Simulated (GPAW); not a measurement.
# Cs2SnBr6 (Fm-3m): dielectric function, part 2 of 2

Aim: the dielectric function of Cs2SnBr6 (Fm-3m), with and without local fields.

GPAW 26.7.0; LDA and many-body steps on it, plane waves.

So far. Step 3 (RPA response): The static value is 3.35. Step 4 (ALDA response): The static value is 3.56.

**5. RPA response, fewer bands (4×4×4 mesh, 42 bands, screening to 50 eV, broadening 0.2 eV)**

This step: linear response, RPA, on LDA, plane waves, PAW.

run.py reads:

```python
import json
import numpy as np
from gpaw.mpi import world
from gpaw.response.df import DielectricFunction

df = DielectricFunction('full.gpw',
    ecut=50,
    nbands=42,
    eta=0.2,
    frequencies={'type': 'nonlinear', 'domega0': 0.05, 'omega2': 10.0},
    intraband=False,
    txt='df.txt')
res = {'optical': {}, 'eels': []}
for d in 'x':
    y0, y = df.get_dielectric_function(direction=d, xc='RPA', filename=None)
    res['optical'][d] = [y0.real, y0.imag, y.real, y.imag]
res['w'] = df.get_frequencies()
for q_c in []:
    res['eels'].append(df.get_eels_spectrum(q_c=q_c, xc='RPA', filename=None))

if world.rank == 0:
    with open('result.json', 'w') as f:
        json.dump(res, f, default=lambda x: x.tolist())
```

On the command line:

```console
$ mpirun -n 4 gpaw python run.py
```

Numbers of over 12 decimals in the logs are rounded to 6 here.

The program printed:

```text
Using integrator: PointIntegrator
NonLinearFrequencyDescriptor(from 0.000 to 27.702 eV, 259 points)
Nonperiodic BCs:  [False False False]
Using integrator: PointIntegrator
NonLinearFrequencyDescriptor(from 0.000 to 27.702 eV, 259 points)
Nonperiodic BCs:  [False False False]

Calculating chi0 body with:
    Ground state adapter containing:
    Number of spins: 1
    Number of kpoints: 64
    Number of irreducible kpoints: 8
    Number of completely occupied states: 37
    Number of partially occupied states: 37
    Occupied states memory: 36.1328125 M / cpu

    Linear response parametrization:
    q_c: [0.0, 0.0, 0.0]
    Number of frequency points: 259
    Planewave cutoff: 50.0
    Number of bands: 42
    Number of planewaves: 283
    Broadening (eta): 0.2
    comm.size: 4
    kncomm.size: 4
    blockcomm.size: 1

    Memory estimate of potentially large arrays:
        chi0_wGG: 316.513840 M / cpu
Integrating chi0 body.

Symmetries of q_c:
    Direct symmetries (Uq -> q): 48
    Indirect symmetries (TUq -> q): 0
In total 48 allowed symmetries.

  [... matrices ...]
8 groups of equivalent kpoints. 87.5% reduction.

Integral kind: spectral function

Calculating chi0 optical extensions with:
    Ground state adapter containing:
    Number of spins: 1
    Number of kpoints: 64
    Number of irreducible kpoints: 8
    Number of completely occupied states: 37
    Number of partially occupied states: 37
    Occupied states memory: 36.1328125 M / cpu

    Linear response parametrization:
    Number of frequency points: 259
    Planewave cutoff: 50.0
    Number of bands: 42
    Number of planewaves: 283
    Broadening (eta): 0.2
Integrating chi0 head and wings.

Symmetries of q_c:
    Direct symmetries (Uq -> q): 48
    Indirect symmetries (TUq -> q): 0
In total 48 allowed symmetries.

  [... matrices ...]
8 groups of equivalent kpoints. 87.5% reduction.

Integral kind: spectral function wings
```

Wall time 9.7 s (4 MPI ranks of AMD EPYC 9R45, shared host); peak memory 3.9 GiB; 32 s of CPU time.

Numbers from this step:

```yaml
eps_at_zero_frequency: 2.183
the_same_without_local_fields: 2.597
```

**6. RPA response, scissors (4×4×4 mesh, 440 bands, screening to 50 eV, broadening 0.2 eV)**

Edit run.py of step 5 so:

```diff
@@ -7,3 +7,3 @@
     ecut=50,
-    nbands=42,
+    nbands=440,
     eta=0.2,
@@ -11,2 +11,3 @@
     intraband=False,
+    eshift=1.0,
     txt='df.txt')
```

On the command line:

```console
$ mpirun -n 4 gpaw python run.py
```

The program printed:

```text
Using integrator: PointIntegrator
NonLinearFrequencyDescriptor(from 0.000 to 84.961 eV, 377 points)
Nonperiodic BCs:  [False False False]
Using integrator: PointIntegrator
NonLinearFrequencyDescriptor(from 0.000 to 84.961 eV, 377 points)
Nonperiodic BCs:  [False False False]

Calculating chi0 body with:
    Ground state adapter containing:
    Number of spins: 1
    Number of kpoints: 64
    Number of irreducible kpoints: 8
    Number of completely occupied states: 37
    Number of partially occupied states: 37
    Occupied states memory: 36.1328125 M / cpu

[...]
Ground state adapter containing:
    Number of spins: 1
    Number of kpoints: 64
    Number of irreducible kpoints: 8
    Number of completely occupied states: 37
    Number of partially occupied states: 37
    Occupied states memory: 36.1328125 M / cpu

    Linear response parametrization:
    Number of frequency points: 377
    Planewave cutoff: 50.0
    Number of bands: 440
    Number of planewaves: 283
    Broadening (eta): 0.2
Integrating chi0 head and wings.

Symmetries of q_c:
    Direct symmetries (Uq -> q): 48
    Indirect symmetries (TUq -> q): 0
In total 48 allowed symmetries.

  [... matrices ...]
8 groups of equivalent kpoints. 87.5% reduction.

Integral kind: spectral function wings
```

The job ended after 30 s (4 MPI ranks; peak memory 7.1 GiB).

Numbers from this step:

- ε at zero frequency: 3.067
- the same without local fields: 3.752

The static value is 3.07.

RPA, broadening 0.2 eV. The ε₂ by photon energy; read off at these points:

```tsv
photon energy (eV)	xx, no local fields	xx, local fields
0.0	0	0
1.0	0.0273	0.0190
2.0	0.0946	0.0681
3.0	0.758	0.549
3.6	1.02	0.701
4.0	0.777	0.637
5.0	0.436	0.244
6.0	3.60	1.26
7.0	3.54	2.57
7.6	5.06	3.49
8.0	4.56	3.38
8.8	4.19	3.87
9.0	3.76	3.49
10.0	2.68	2.24
11.0	2.86	1.91
11.4	3.28	2.21
12.0	2.60	2.24
13.0	2.16	1.78
14.0	2.63	1.52
14.2	2.67	1.49
15.0	2.42	1.37
16.0	1.42	1.46
17.0	0.994	1.15
18.0	0.694	0.940
19.0	0.560	0.735
20.0	0.474	0.631
21.0	0.425	0.460
22.0	0.397	0.483
23.0	0.320	0.443
24.0	0.284	0.410
25.0	0.186	0.367
26.0	0.185	0.331
27.0	0.208	0.329
28.0	0.193	0.339
29.0	0.119	0.275
30.0	0.104	0.244
31.0	0.0822	0.227
32.0	0.0737	0.194
33.0	0.0708	0.176
34.0	0.0589	0.154
35.0	0.0544	0.148
36.0	0.0492	0.139
37.0	0.0456	0.114
38.0	0.0407	0.0980
39.0	0.0357	0.0912
```

**7. RPA response, more bands than the file holds (4×4×4 mesh, 1320 bands, screening to 30 eV, broadening 0.2 eV)**

Edit run.py of step 6 so:

```diff
@@ -6,4 +6,4 @@
 df = DielectricFunction('full.gpw',
-    ecut=50,
-    nbands=440,
+    ecut=30,
+    nbands=1320,
     eta=0.2,
@@ -11,3 +11,2 @@
     intraband=False,
-    eshift=1.0,
     txt='df.txt')
```

On the command line:

```console
$ mpirun -n 4 gpaw python run.py
```

The program printed:

```text

--- the script ended with ---
AssertionError: (1320, 513)
```

It took 13 s on 4 MPI ranks; peak memory 0.76 GiB.

The run stopped with an error after 13 s.

The fault put into this input: more bands than the file holds.

**8. The runs together**

Times are wall times on 4 MPI ranks of AMD EPYC 9R45, shared host, good to a factor of about two.

```tsv
run	ε(0)	without local fields	time
RPA response	3.35	4.19	2.2 min
ALDA response	3.56	4.19	73 s
RPA response, fewer bands (4×4×4 mesh, 42 bands, screening to 50 eV, broadening 0.2 eV)	2.18	2.60	9.7 s
RPA response, scissors (4×4×4 mesh, 440 bands, screening to 50 eV, broadening 0.2 eV)	3.07	3.75	30 s
```

**9. What came out**

```yaml
rpa_response: ε(0) 3.35
alda_response: ε(0) 3.56
rpa_response_fewer_bands_4x4x4_mesh_42_bands_screening_to_50_ev_broadening_0p2_ev: ε(0) 2.18
rpa_response_scissors_4x4x4_mesh_440_bands_screening_to_50_ev_broadening_0p2_ev: ε(0) 3.07
```

**Reading.** In the optical limit the electronic ε(0) is 3.35, against 4.19 without local fields. ALDA response: ε(0) = 3.56. RPA response, fewer bands (4×4×4 mesh, 42 bands, screening to 50 eV, broadening 0.2 eV): ε(0) = 2.18. RPA response, scissors (4×4×4 mesh, 440 bands, screening to 50 eV, broadening 0.2 eV): ε(0) = 3.07. ε(0) converges slowly with a Γ-centred mesh, and this one is not shown settled. Unless a shift is named, the levels are those of the density functional, and only a kernel with a long-range part can bind an exciton.

[Paths, hosts, dates, memory and timing lines, banners, echoed tables and standing remarks are left out of the program output.]

[Logs are printed without paths, hosts, clocks, repeated set-up lines and the standing remarks that a program may print on its own settings, such as how far it seeks lower states.]

[Runs of the session that timed out or met a known fault of the program may be left out.]

[Hosts, paths, dates, database ids (printed as entryN), source tags and the programs' standing remarks are cut or masked in the printed files.]
